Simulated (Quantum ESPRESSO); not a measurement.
# Angle-resolved view of monolayer H-MoSe2, part 9 of 11

Aim: the bands that angle-resolved photoemission would see on monolayer H-MoSe2, and the vacuum level.

From the literature, measured:
- Band energy, valence band maximum at K minus that at Gamma: 0.44 eV (micro-ARPES; exfoliated monolayer, graphene cap, graphite support; 110 K; Monolayer on graphite with graphene cap; analyzer energy resolution about 50 meV). “Determination of band offsets, hybridization, and exciton binding in 2D semiconductor heterostructures”, 2017, pmc:5298850.
- Spin–orbit splitting, valence band splitting at K: 180 meV (ARPES (earlier work); monolayer MoSe2; rounded literature value quoted for comparison). Quoted in “Electronic Structure, Surface Doping, and Optical Response in Epitaxial WSe2 Thin Films”, 2016, arxiv:1603.06308.
- Spin–orbit splitting, A-B splitting at K, earlier experiment: 180 meV (angle-resolved photoemission and absorption; quoted from earlier work; literature value quoted for comparison, from another sample; combines photoemission and absorption). Quoted in “Anomalous valley polarization in monolayer MoSe2”, 2015, arxiv:1503.08631.

Quantum ESPRESSO 7.5; DFT, PBE, plane waves, ultrasoft GBRV pseudopotentials, scalar-relativistic (the session's first sound run).

So far. Step 2 (The crystal that the slab is cut from: self-consistent …): At this level the gap is 0.88 eV on the k-mesh of the self-consistent run, which can miss the band edges. Step 11 (With spin–orbit coupling): The path shows a direct gap of 1.43 eV (valence top at K, conduction bottom at K).

## (12) Constant-energy maps: self-consistent run

This step: DFT, PBE, plane waves, ultrasoft GBRV pseudopotentials, scalar-relativistic (Quantum ESPRESSO 7.5).

Analysers record intensity over the zone at fixed energy, so the same weights are taken on a square grid of wave vectors.

Contents of scf.in:

```
&control
  calculation = 'scf'
  prefix = 'pes'
  outdir = './tmp'
  pseudo_dir = './pp'
  tprnfor = .true.
/
&system
  ibrav = 0
  nat = 3
  ntyp = 2
  ecutwfc = 40.0
  ecutrho = 200.0
  occupations = 'smearing'
  nbnd = 21
  smearing = 'fd'
  degauss = 0.00147
/
&electrons
  conv_thr = 3e-09
  mixing_beta = 0.3
  electron_maxstep = 120
  mixing_mode = 'local-TF'
/
ATOMIC_SPECIES
Se 78.9710 se_pbe_v1.uspp.F.UPF
Mo 95.9500 mo_pbe_v1.uspp.F.UPF
CELL_PARAMETERS angstrom
 3.287999720 0.000000000 0.000000000
 -1.643999860 2.847489960 0.000000000
 0.000000000 0.000000000 18.224997760
ATOMIC_POSITIONS crystal
Se 0.666666670 0.333333330 0.591757540
Mo 0.333333330 0.666666670 0.500000000
Se 0.666666670 0.333333330 0.408242460
K_POINTS automatic
12 12 1 0 0 0
```

Command:

```console
$ OMP_NUM_THREADS=1 mpirun -n 8 pw.x -nk 8 -in scf.in > scf.out
```

Log:

```text
[banner, memory and clock lines left out]
Program PWSCF v.7.5 starts

          URL

     Message from routine setup:
     using ibrav=0 with symmetry is DISCOURAGED, use correct ibrav instead

     G-vector sticks info

     bravais-lattice index     =            0
     lattice parameter (alat)  =       6.2134  a.u.
     unit-cell volume          =    1151.4844 (a.u.)^3
     number of atoms/cell      =            3
     number of atomic types    =            2
     number of electrons       =        26.00
     number of Kohn-Sham states=           21
     kinetic-energy cutoff     =      40.0000  Ry
     charge density cutoff     =     200.0000  Ry
     scf convergence threshold =      3.0E-09
     mixing beta               =       0.3000
     number of iterations used =            8  local-TF  mixing
     Exchange-correlation= SLA  PW   PBE  PBE
                           (   1   4   3   4   0   0   0)

     celldm(1)=   6.213419  celldm(2)=   0.000000  celldm(3)=   0.000000
     celldm(4)=   0.000000  celldm(5)=   0.000000  celldm(6)=   0.000000

     crystal axes: (cart. coord. in units of alat)
               a(1) = (   1.000000   0.000000   0.000000 )
               a(2) = (  -0.500000   0.866025   0.000000 )
               a(3) = (   0.000000   0.000000   5.542883 )

     reciprocal axes: (cart. coord. in units 2 pi/alat)
               b(1) = (  1.000000  0.577351 -0.000000 )
               b(2) = (  0.000000  1.154701  0.000000 )
               b(3) = (  0.000000 -0.000000  0.180412 )

     PseudoPot. # 1 for Se read from file:
     ./pp/se_pbe_v1.uspp.F.UPF
     Pseudo is Ultrasoft + core correction, Zval =  6.0
     Generated by new atomic code, or converted to UPF format
     Using radial grid of  877 points,  6 beta functions with:
                l(1) =   0
                l(2) =   0
                l(3) =   1
                l(4) =   1
                l(5) =   2
                l(6) =   2
     Q(r) pseudized with  8 coefficients,  rinner =    1.300   1.300   1.300
                                                       1.300   1.300

     PseudoPot. # 2 for Mo read from file:
     ./pp/mo_pbe_v1.uspp.F.UPF
     Pseudo is Ultrasoft + core correction, Zval = 14.0
     Generated by new atomic code, or converted to UPF format
     Using radial grid of  889 points,  6 beta functions with:
                l(1) =   0
                l(2) =   0
                l(3) =   1
                l(4) =   1
                l(5) =   2
                l(6) =   2
     Q(r) pseudized with  6 coefficients,  rinner =    1.000   1.000   1.000
                                                       1.000   1.000

     atomic species   valence    mass     pseudopotential
     Se                6.00    78.97100     Se( 1.00)
     Mo               14.00    95.95000     Mo( 1.00)

     12 Sym. Ops. (no inversion) found

   Cartesian axes

     site n.     atom                  positions (alat units)
         1        Se     tau(   1) = (   0.5000000   0.2886750   3.2800428  )
         2        Mo     tau(   2) = (  -0.0000000   0.5773500   2.7714415  )
         3        Se     tau(   3) = (   0.5000000   0.2886750   2.2628402  )

     number of k points=    19  Fermi-Dirac smearing, width (Ry)=  0.0015
                       cart. coord. in units 2pi/alat
        k(    1) = (   0.0000000   0.0000000   0.0000000), wk =   0.0138889
        k(    2) = (   0.0000000   0.0962251   0.0000000), wk =   0.0833333
        k(    3) = (   0.0000000   0.1924502   0.0000000), wk =   0.0833333
        k(    4) = (   0.0000000   0.2886753   0.0000000), wk =   0.0833333
        k(    5) = (   0.0000000   0.3849004   0.0000000), wk =   0.0833333
        k(    6) = (   0.0000000   0.4811254   0.0000000), wk =   0.0833333
        k(    7) = (   0.0000000  -0.5773505   0.0000000), wk =   0.0416667
        k(    8) = (   0.0833333   0.1443376   0.0000000), wk =   0.0833333
        k(    9) = (   0.0833333   0.2405627   0.0000000), wk =   0.1666667
        k(   10) = (   0.0833333   0.3367878   0.0000000), wk =   0.1666667
        k(   11) = (   0.0833333   0.4330129   0.0000000), wk =   0.1666667
        k(   12) = (   0.0833333   0.5292380   0.0000000), wk =   0.1666667
        k(   13) = (   0.1666667   0.2886753   0.0000000), wk =   0.0833333
        k(   14) = (   0.1666667   0.3849004   0.0000000), wk =   0.1666667
        k(   15) = (   0.1666667   0.4811254   0.0000000), wk =   0.1666667
        k(   16) = (   0.1666667   0.5773505   0.0000000), wk =   0.0833333
        k(   17) = (   0.2500000   0.4330129   0.0000000), wk =   0.0833333
        k(   18) = (   0.2500000   0.5292380   0.0000000), wk =   0.1666667
        k(   19) = (   0.3333333   0.5773505   0.0000000), wk =   0.0277778

     Dense  grid:    54731 G-vectors     FFT dimensions: (  27,  27, 160)

     Smooth grid:    39415 G-vectors     FFT dimensions: (  25,  25, 144)

     Initial potential from superposition of free atoms

     starting charge      25.9988, renormalised to      26.0000

     negative rho (up, down):  2.314E-03 0.000E+00
     Starting wfcs are   21 randomized atomic wfcs

     per-process dynamical memory:    53.9 Mb

     Self-consistent Calculation

     iteration #  1     ecut=    40.00 Ry     beta= 0.30
     Davidson diagonalization with overlap
     ethr =  1.00E-02,  avg # of iterations =  6.3

     Threshold (ethr) on eigenvalues was too large:
     Diagonalizing with lowered threshold

     Davidson diagonalization with overlap
     ethr =  8.48E-04,  avg # of iterations =  1.3

     negative rho (up, down):  1.205E-03 0.000E+00

     total energy              =    -226.71666741 Ry
     estimated scf accuracy    <       0.22710727 Ry

     iteration #  2     ecut=    40.00 Ry     beta= 0.30
     Davidson diagonalization with overlap
     ethr =  8.73E-04,  avg # of iterations =  1.4

     negative rho (up, down):  1.967E-04 0.000E+00

     total energy              =    -226.68986948 Ry
     estimated scf accuracy    <       0.12655326 Ry

     iteration #  3     ecut=    40.00 Ry     beta= 0.30
     Davidson diagonalization with overlap
     ethr =  4.87E-04,  avg # of iterations =  2.7

     negative rho (up, down):  5.674E-05 0.000E+00

     total energy              =    -226.69380591 Ry
     estimated scf accuracy    <       0.01671599 Ry

     iteration #  4     ecut=    40.00 Ry     beta= 0.30
     Davidson diagonalization with overlap
     ethr =  6.43E-05,  avg # of iterations =  5.1

     negative rho (up, down):  3.573E-05 0.000E+00

     total energy              =    -226.69467334 Ry
[...]
estimated scf accuracy    <       0.00106461 Ry

     iteration #  7     ecut=    40.00 Ry     beta= 0.30
     Davidson diagonalization with overlap
     ethr =  4.09E-06,  avg # of iterations =  3.6

     negative rho (up, down):  3.813E-03 0.000E+00

     total energy              =    -226.69365661 Ry
     estimated scf accuracy    <       0.00081213 Ry

     iteration #  8     ecut=    40.00 Ry     beta= 0.30
     Davidson diagonalization with overlap
     ethr =  3.12E-06,  avg # of iterations =  5.2

     negative rho (up, down):  3.083E-03 0.000E+00

     total energy              =    -226.69369073 Ry
     estimated scf accuracy    <       0.00022217 Ry

     iteration #  9     ecut=    40.00 Ry     beta= 0.30
     Davidson diagonalization with overlap
     ethr =  8.54E-07,  avg # of iterations =  1.8

     negative rho (up, down):  3.275E-03 0.000E+00

     total energy              =    -226.69380959 Ry
     estimated scf accuracy    <       0.00012214 Ry

     iteration # 10     ecut=    40.00 Ry     beta= 0.30
     Davidson diagonalization with overlap
     ethr =  4.70E-07,  avg # of iterations =  4.6

     negative rho (up, down):  2.849E-03 0.000E+00

     total energy              =    -226.69382629 Ry
     estimated scf accuracy    <       0.00001261 Ry

     iteration # 11     ecut=    40.00 Ry     beta= 0.30
     Davidson diagonalization with overlap
     ethr =  4.85E-08,  avg # of iterations =  5.3

     negative rho (up, down):  2.388E-03 0.000E+00

     total energy              =    -226.69383965 Ry
     estimated scf accuracy    <       0.00000277 Ry

     iteration # 12     ecut=    40.00 Ry     beta= 0.30
     Davidson diagonalization with overlap
     ethr =  1.06E-08,  avg # of iterations =  2.3

     negative rho (up, down):  2.389E-03 0.000E+00

     total energy              =    -226.69384036 Ry
     estimated scf accuracy    <       0.00000009 Ry

     iteration # 13     ecut=    40.00 Ry     beta= 0.30
     Davidson diagonalization with overlap
     ethr =  3.42E-10,  avg # of iterations =  3.6

     negative rho (up, down):  2.377E-03 0.000E+00

     total energy              =    -226.69384055 Ry
     estimated scf accuracy    <       0.00000002 Ry

     iteration # 14     ecut=    40.00 Ry     beta= 0.30
     Davidson diagonalization with overlap
     ethr =  8.05E-11,  avg # of iterations =  2.5

     negative rho (up, down):  2.382E-03 0.000E+00

     total energy              =    -226.69384054 Ry
     estimated scf accuracy    <          3.6E-09 Ry

     iteration # 15     ecut=    40.00 Ry     beta= 0.30
     Davidson diagonalization with overlap
     ethr =  1.38E-11,  avg # of iterations =  4.1

     negative rho (up, down):  2.381E-03 0.000E+00

     End of self-consistent calculation

          k = 0.0000 0.0000 0.0000 (  4941 PWs)   bands (ev):

   -60.6213 -34.7776 -34.5869 -34.5869 -14.0557 -13.0508  -5.2477  -1.8948
    -1.8948  -1.7014  -0.9005  -0.9005  -0.1194   3.1297   3.1297   3.3642
     3.3642   4.5178   4.9791   5.4547   6.5044

          k = 0.0000 0.0962 0.0000 (  4941 PWs)   bands (ev):

   -60.6196 -34.7739 -34.6050 -34.5911 -13.9595 -12.9975  -5.1292  -2.1442
    -1.9794  -1.7977  -1.0591  -0.7751  -0.1430   2.8496   2.9249   3.2166
     3.2746   4.6891   5.1156   5.6979   6.9138

          k = 0.0000 0.1925 0.0000 (  4899 PWs)   bands (ev):

   -60.6152 -34.7637 -34.6541 -34.6023 -13.6840 -12.8453  -4.8133  -2.7594
    -2.5187  -1.5263  -1.4356  -0.8183  -0.2879   2.2846   2.5723   2.8694
     3.5980   5.0826   5.5039   6.1288   7.7951

          k = 0.0000 0.2887 0.0000 (  4921 PWs)   bands (ev):

   -60.6091 -34.7496 -34.7204 -34.6177 -13.2709 -12.6187  -4.4904  -3.4386
    -3.1736  -1.8617  -1.1623  -1.1433  -0.6105   2.0309   2.5037   2.7788
     3.9168   5.6815   6.1144   6.6660   8.2047

          k = 0.0000 0.3849 0.0000 (  4925 PWs)   bands (ev):

   -60.6030 -34.7860 -34.7356 -34.6330 -12.7992 -12.3648  -4.7314  -3.8640
    -3.6447  -2.2230  -1.4919  -0.8078  -0.7574   2.1542   2.2582   3.2404
     4.1363   6.4378   6.8713   7.2975   7.4917

          k = 0.0000 0.4811 0.0000 (  4914 PWs)   bands (ev):

   -60.5986 -34.8336 -34.7253 -34.6442 -12.3993 -12.1563  -5.2675  -4.4029
    -3.6210  -2.4587  -1.6736  -0.6574  -0.4902   2.1740   2.4190   3.6337
     4.2501   6.2194   7.2990   7.4460   8.1201

          k = 0.0000-0.5774 0.0000 (  4924 PWs)   bands (ev):

   -60.5969 -34.8510 -34.7215 -34.6483 -12.2368 -12.0740  -5.4976  -4.6069
    -3.6341  -2.5401  -1.7279  -0.5081  -0.4004   2.1703   2.5749   3.7768
     4.2837   5.6950   7.5988   7.6610   8.3114

          k = 0.0833 0.1443 0.0000 (  4923 PWs)   bands (ev):

   -60.6166 -34.7669 -34.6376 -34.5997 -13.7736 -12.8947  -4.9098  -2.5653
    -2.3292  -1.6253  -1.4521  -0.6522  -0.2262   2.4418   2.5479   2.9375
     3.5297   4.9602   5.3782   6.0144   7.6058

          k = 0.0833 0.2406 0.0000 (  4915 PWs)   bands (ev):

[...]
3.8623   5.4566   5.8814   6.4972   8.0061

          k = 0.0833 0.3368 0.0000 (  4914 PWs)   bands (ev):

[...]
4.0984   6.1574   6.5807   7.1160   8.1472

          k = 0.0833 0.4330 0.0000 (  4921 PWs)   bands (ev):

[...]
4.1683   6.7571   7.2125   7.3622   7.8773

          k = 0.0833 0.5292 0.0000 (  4932 PWs)   bands (ev):

[...]
4.0567   5.9472   7.8609   7.9901   8.5259

          k = 0.1667 0.2887 0.0000 (  4922 PWs)   bands (ev):

[...]
4.1149   6.0629   6.4817   7.0719   8.5583

          k = 0.1667 0.3849 0.0000 (  4922 PWs)   bands (ev):

[...]
4.2357   6.8393   7.2421   7.6692   7.8988

          k = 0.1667 0.4811 0.0000 (  4921 PWs)   bands (ev):

[...]
4.2568   6.5600   7.9303   8.0391   8.6745

          k = 0.1667 0.5774 0.0000 (  4934 PWs)   bands (ev):

   -60.5955 -34.8294 -34.7183 -34.6894 -12.1209 -11.9952  -5.1232  -4.6878
    -3.5226  -2.7834  -2.0749  -1.7281  -0.0288   2.1032   2.8569   3.2827
     4.2468   6.0697   8.5301   8.6558   8.9554

          k = 0.2500 0.4330 0.0000 (  4924 PWs)   bands (ev):

   -60.5969 -34.8023 -34.7215 -34.6982 -12.2716 -12.0691  -4.7386  -4.4292
    -3.3117  -2.9606  -2.6087  -1.4645  -0.1970   2.0903   2.6730   2.8796
     4.3833   7.0741   7.7887   8.0158   8.3799

          k = 0.2500 0.5292 0.0000 (  4896 PWs)   bands (ev):

   -60.5947 -34.8057 -34.7244 -34.7164 -12.0538 -11.9479  -4.7556  -4.7165
    -3.4505  -2.9380  -2.8399  -1.7922   0.0610   1.9371   2.8874   3.0882
     4.5278   6.5468   7.7759   8.7234   9.1069

          k = 0.3333 0.5774 0.0000 (  4914 PWs)   bands (ev):

   -60.5939 -34.7862 -34.7550 -34.7145 -11.9756 -11.9007  -4.8659  -4.3512
    -3.7964  -3.1884  -2.7697  -1.9490   0.2185   1.7550   2.7722   3.3366
     4.6706   6.8241   7.0360   9.1327   9.8910

     the Fermi energy is     1.2269 ev

!    total energy              =    -226.69384055 Ry
     estimated scf accuracy    <          1.3E-10 Ry
     smearing contrib. (-TS)   =      -0.00000000 Ry
     internal energy E=F+TS    =    -226.69384055 Ry

     The total energy is F=E-TS. E is the sum of the following terms:
     one-electron contribution =    -884.44513633 Ry
     hartree contribution      =     443.92397106 Ry
     xc contribution           =     -78.83595369 Ry
     ewald contribution        =     292.66327841 Ry

     convergence has been achieved in  15 iterations

     negative rho (up, down):  2.381E-03 0.000E+00

     Forces acting on atoms (cartesian axes, Ry/au):

     atom    1 type  1   force =     0.00000000    0.00000000    0.00469913
     atom    2 type  2   force =    -0.00000000   -0.00000000    0.00000000
     atom    3 type  1   force =     0.00000000    0.00000000   -0.00469913

     Total force =     0.006646     Total SCF correction =     0.000006

     XML data file, charge density, pseudopotentials, collected wavefunctions

                                        0.00s GPU  (     201 calls)
```

The job ended after 14 s (8 MPI ranks of Arm Neoverse V1, shared host; 1.8 min of CPU time).

Numbers from this step:

- free energy: -3084.3268 eV
- Fermi energy: 1.227 eV
- gap on the k-mesh: 1.536 eV

(Part 9 of 11 ends here.)

[Logs are printed without paths, hosts, clocks, repeated set-up lines and the standing remarks that a program may print on its own settings, such as how far it seeks lower states.]

[Hosts, paths, dates, database ids (printed as entryN), source tags and the programs' standing remarks are cut or masked in the printed files.]

[Maps of the electrostatic potential energy from the unnamed code leave out the sawtooth potential of an applied field or a dipole correction, so their vacuum need not be flat; work functions include it.]
